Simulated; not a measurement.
# Sharvin conductance of W (Im-3m), part 3 of 3

Aim: how many channels does W (Im-3m) offer at the Fermi level, and how does that depend on direction?

unnamed code; plane-wave DFT, PBE, PAW files; ballistic transport by layer matching (Landauer), zero bias.

So far. Step 6 (Current along the normal of (211)): The ballistic conductance of the lead is 8.9e14 S/m², 2.3 % under the 9.1e14 S/m² of the last finished run, within the error estimates, leads' steps apart, of 5.1 and 6.5 %.

## 10. Transmission mesh of span 130 Å: output.transmission.kmesh = [52, 52]

This rung of the mesh ladder takes 52×52 points.

Input file input.yaml:

```yaml
crystal:
  lattice:
    - [2.7407971979, 0.0, 0.0]
    - [-0.913599066, 2.5840483793, 0.0]
    - [0.0, 0.0, 4.4757030822]
  atoms:
    - { symbol: W, position: [0.0, 0.0, 0.0] }
    - { symbol: W, position: [0.5, 0.5, 0.5] }
hamiltonian:
  xc: pbe
scf:
  occupations: { method: fermi_dirac, width: 0.1 }
kpoints:
  mp_grid: { grid: [15, 15, 9] }
output:
  transmission:
    leads: [[0, 0]]
    kmesh: [52, 52]
    e_range: [-0.27, 0.27]
    de: 0.036
```

Started as:

```bash
$ dft run input.yaml --threads 8 --pin off --max-ram 14336MiB --backend cpu --events-out ev --progress --plain --runs-dir out
```

Numbers of over 12 decimals in the logs are rounded to 6 here.

Log:

```text
[...]
Crystal: 2 atoms, lattice volume = 31.699 Å³
Basis set: ecut = 420 eV, 633 PW (Γ)
Bands: 18, of which v1, the nominal top of the filled ones, is band 14 counted from 1 (13 counted from 0)
Symmetry: 16 space group operations
[...]
k-points: 320 of 2025
[...]
SCF iter   1: F=—  HF=-20769.648044 eV  |F-HF|=—  |Δ(HF+E_count)|=         —  Δρ=1.63e-3  dr2=2.93e-4  ethr=1.77e-3  ⟨swp⟩=5.0  Hψ=23731  notcnv=0
[...]
SCF iter   6: F=-20769.648858 eV  HF=-20769.648858 eV  |F-HF|=3.06e-10  |Δ(HF+E_count)|=  8.73e-10  Δρ=1.91e-6  dr2=4.34e-10  ethr=2.09e-11  ⟨swp⟩=1.0  Hψ=17861  notcnv=0
SCF 1 converged in 6 iterations: F = -20769.648858 eV  dr2 = 4.34e-10
[...]
transmission: 568 of 5624 steps passed
transmission: 1128 of 5624 steps passed
[...]
transmission: 5624 of 5624 steps passed
SCF converged after 6 iterations
Free energy (F): -20769.648858 eV
[...]
Internal energy: -20769.618424 eV  (E = F + TS)
E sigma→0 (E₀):  -20769.633641 eV
Entropy (-TS):   -0.030434 eV (-15.217 meV/atom)
Fermi energy:    22.617432 eV
[...]
--- Band table (eV; the first three rows and the last of 320) ---
  k-point 0: bands = [... 10 lower, 19.0517, 21.3840, 21.3861, 21.3880, 23.3162, 24.7739, 24.8765, 24.8765]
  k-point 1: bands = [... 10 lower, 19.1080, 21.2967, 21.3664, 21.5291, 22.8590, 24.7287, 24.8511, 24.8778]
  k-point 2: bands = [... 10 lower, 19.2735, 21.0445, 21.2799, 21.9558, 21.9596, 24.4122, 24.8263, 24.8890]
  k-point 319: bands = [... 10 lower, 18.5016, 19.3818, 21.3677, 22.5773, 22.6691, 23.0735, 27.9927, 28.1711]
--- Transmission ---
  basis      : 63 plane waves across, 8 finite elements along
  points     : 703, standing for a mesh of 52 x 52
[...]
crystal 0  : W2, at the sites [0, 0], period 4.4757 Å: whole cells are its period
[...]
filled         : 39.0 meV under the level at which it is neutral
    channels       : 7.677515e-1 a spin
[...]
slowest decay  : 0.0170 /Å at (0.5000, 0.0769)
```

Run time: 3.4 min. Hardware: 8 threads of Arm Neoverse N1, shared host; peak memory 0.44 GiB.

This step gave:

| Property | Result |
| --- | --- |
| free energy | -20769.6489 eV |
| energy at zero smearing | -20769.6336 eV |
| Fermi energy | 22.62 eV |
| cell area | 7.082 Å² |
| ballistic conductance of the lead | 8.49e14 S/m² |
| estimated errors of the lead's conductance | 0, 2.9, 2.1 % (band edges, k-mesh, distance from neutral) |
| lead conductance per cell | 0.7759 G₀ |

Per spin. The open channels, zone mean, lead by energy, zero at the Fermi level:

```tsv
energy (eV)	open channels, zone mean, lead
-0.270	0.760
-0.234	0.754
-0.198	0.751
-0.162	0.773
-0.126	0.783
-0.090	0.783
-0.054	0.767
-0.018	0.768
0.018	0.768
0.054	0.789
0.090	0.837
0.126	0.888
0.162	0.926
0.198	0.944
0.234	1.02
0.270	1.07
```

Open channels over k1 and k2. At -0.0180 eV from the Fermi level (the log's summary may quote the solved energy on the other side of it).

Ten even steps from '_' (0.00) to '@' (3.50), each cell a mean:
```
++++++--::::::____________::++++++++____________::::::--++++
++==--::::::::________________--++==__________..::::::--====
--::::::::::::..______________________________::::::::::::::
::::::::::==****--..__________________........::::::::::::::
........--%%@@##++++::______________..::::::::::::::::::....
__________++**++++++++==____________::::::::::::::__________
__________::++++++++##**::__________::--::::::::::..________
______________==++**@@%%==::::::::::--====::::::::..________
________________::--**==::::------::::::--..::....__________
==..________________::::--==++++++==::::::____________==++++
++++::______________::::--++++++++++::::::____________::++++
++++++..____________::::--++++++++++::::::______________::++
------______________::::--========--::::--__________________
__________..::::::--==::::::::::::::==####++--______________
__________::::::::--====::::::::::::**%%@@++++==..__________
__________::::::::::::::____________--++++++++++++..________
______......::::::::::::..____________--++++++**%%==..______
::::::::::::::..::::::::________________::++++@@%%==::::::::
::::::::::::::..____________________________..++--::::::::::
----::::::::::..__________::..________________..::::::::----
++++==::::::::__________..++++==..______________::::::--++++
++++++--::::::__________..++++++++::____________::::::++++++
```
Columns: k1 (b1) from -0.5 to 0.481; rows upwards: k2 (b2) from -0.5 to 0.481.

K parallel (0, 0); listed up to 1.5 Å⁻¹. The Im kz of the slowest decaying states by energy, zero at the Fermi level:

```tsv
energy (eV)	decay 1 (Å⁻¹)	decay 2 (Å⁻¹)	decay 3 (Å⁻¹)
-0.270	0.422	0.452	1.04
-0.234	0.422	0.459	1.04
-0.198	0.421	0.465	1.03
-0.162	0.420	0.472	1.03
-0.126	0.419	0.478	1.03
-0.090	0.418	0.484	1.02
-0.054	0.416	0.490	1.02
-0.018	0.414	0.496	1.01
0.018	0.413	0.501	1.01
0.054	0.411	0.507	1.00
0.090	0.409	0.512	0.996
0.126	0.407	0.517	0.991
0.162	0.404	0.522	0.985
0.198	0.402	0.527	0.980
0.234	0.399	0.532	0.975
0.270	0.396	0.537	0.970
```

## 11. Conductance against the mesh

This step: plane-wave DFT, PBE, PAW files; ballistic transport by layer matching (Landauer), zero bias; conductance against the mesh across the current.

Table of ballistic conductance of the lead by span of the mesh:

```tsv
span of the mesh (Å)	ballistic conductance of the lead (S/m²)
20.0	7.3e14
40.0	8.6e14
80.0	8.6e14
130.0	8.5e14
```

## 12. What came out

- Sharvin conductance along the normal of (100): 9.6e14 S/m²
- Sharvin conductance along the normal of (110): 8.6e14 S/m²
- Sharvin conductance along the normal of (111): 9.1e14 S/m²
- Sharvin conductance along the normal of (211): 8.9e14 S/m²
- DOS at the Fermi level per atom: 0.432 states/eV an atom
- r.m.s. Fermi speed: 9.1e5 m/s
- resistivity × relaxation time: 8.3e-22 Ω m s

**Reading.** W (Im-3m) conducts ballistically at 0.86 to 0.96×10¹⁵ S/m², near copper's free-electron value, G0 k_F²/4π = 1.14×10¹⁵ S/m² for k_F = 1.36 Å⁻¹. The mean over these directions is 0.90×10¹⁵ S/m²; for a spherical Fermi surface 3/(4 G/A) would give ρλ = 8.3×10⁻¹⁶ Ω m², and narrow wires want a small ρλ. The best direction conducts 11 % more than the worst; with an error estimate of up to 6.5 % on each value, that isn't resolved. This Fermi surface has several sheets, so the spherical formula is a guide alone. With the measured resistivity, 5.44 µΩ cm at 300 K (CRC Handbook of Chemistry and Physics, 84th ed., 2003, Electrical Resistivity of Pure Metals), ρτ gives a relaxation time of 15 fs and a mean free path near 14 nm. A ballistic conductance counts channels; it says nothing of how often electrons scatter. Spin-orbit coupling is left out, which matters for W.

[Logs are printed without paths, hosts, clocks, repeated set-up lines and the standing remarks that a program may print on its own settings, such as how far it seeks lower states.]

[Hosts, paths, dates, database ids (printed as entryN), source tags and the programs' standing remarks are cut or masked in the printed files.]
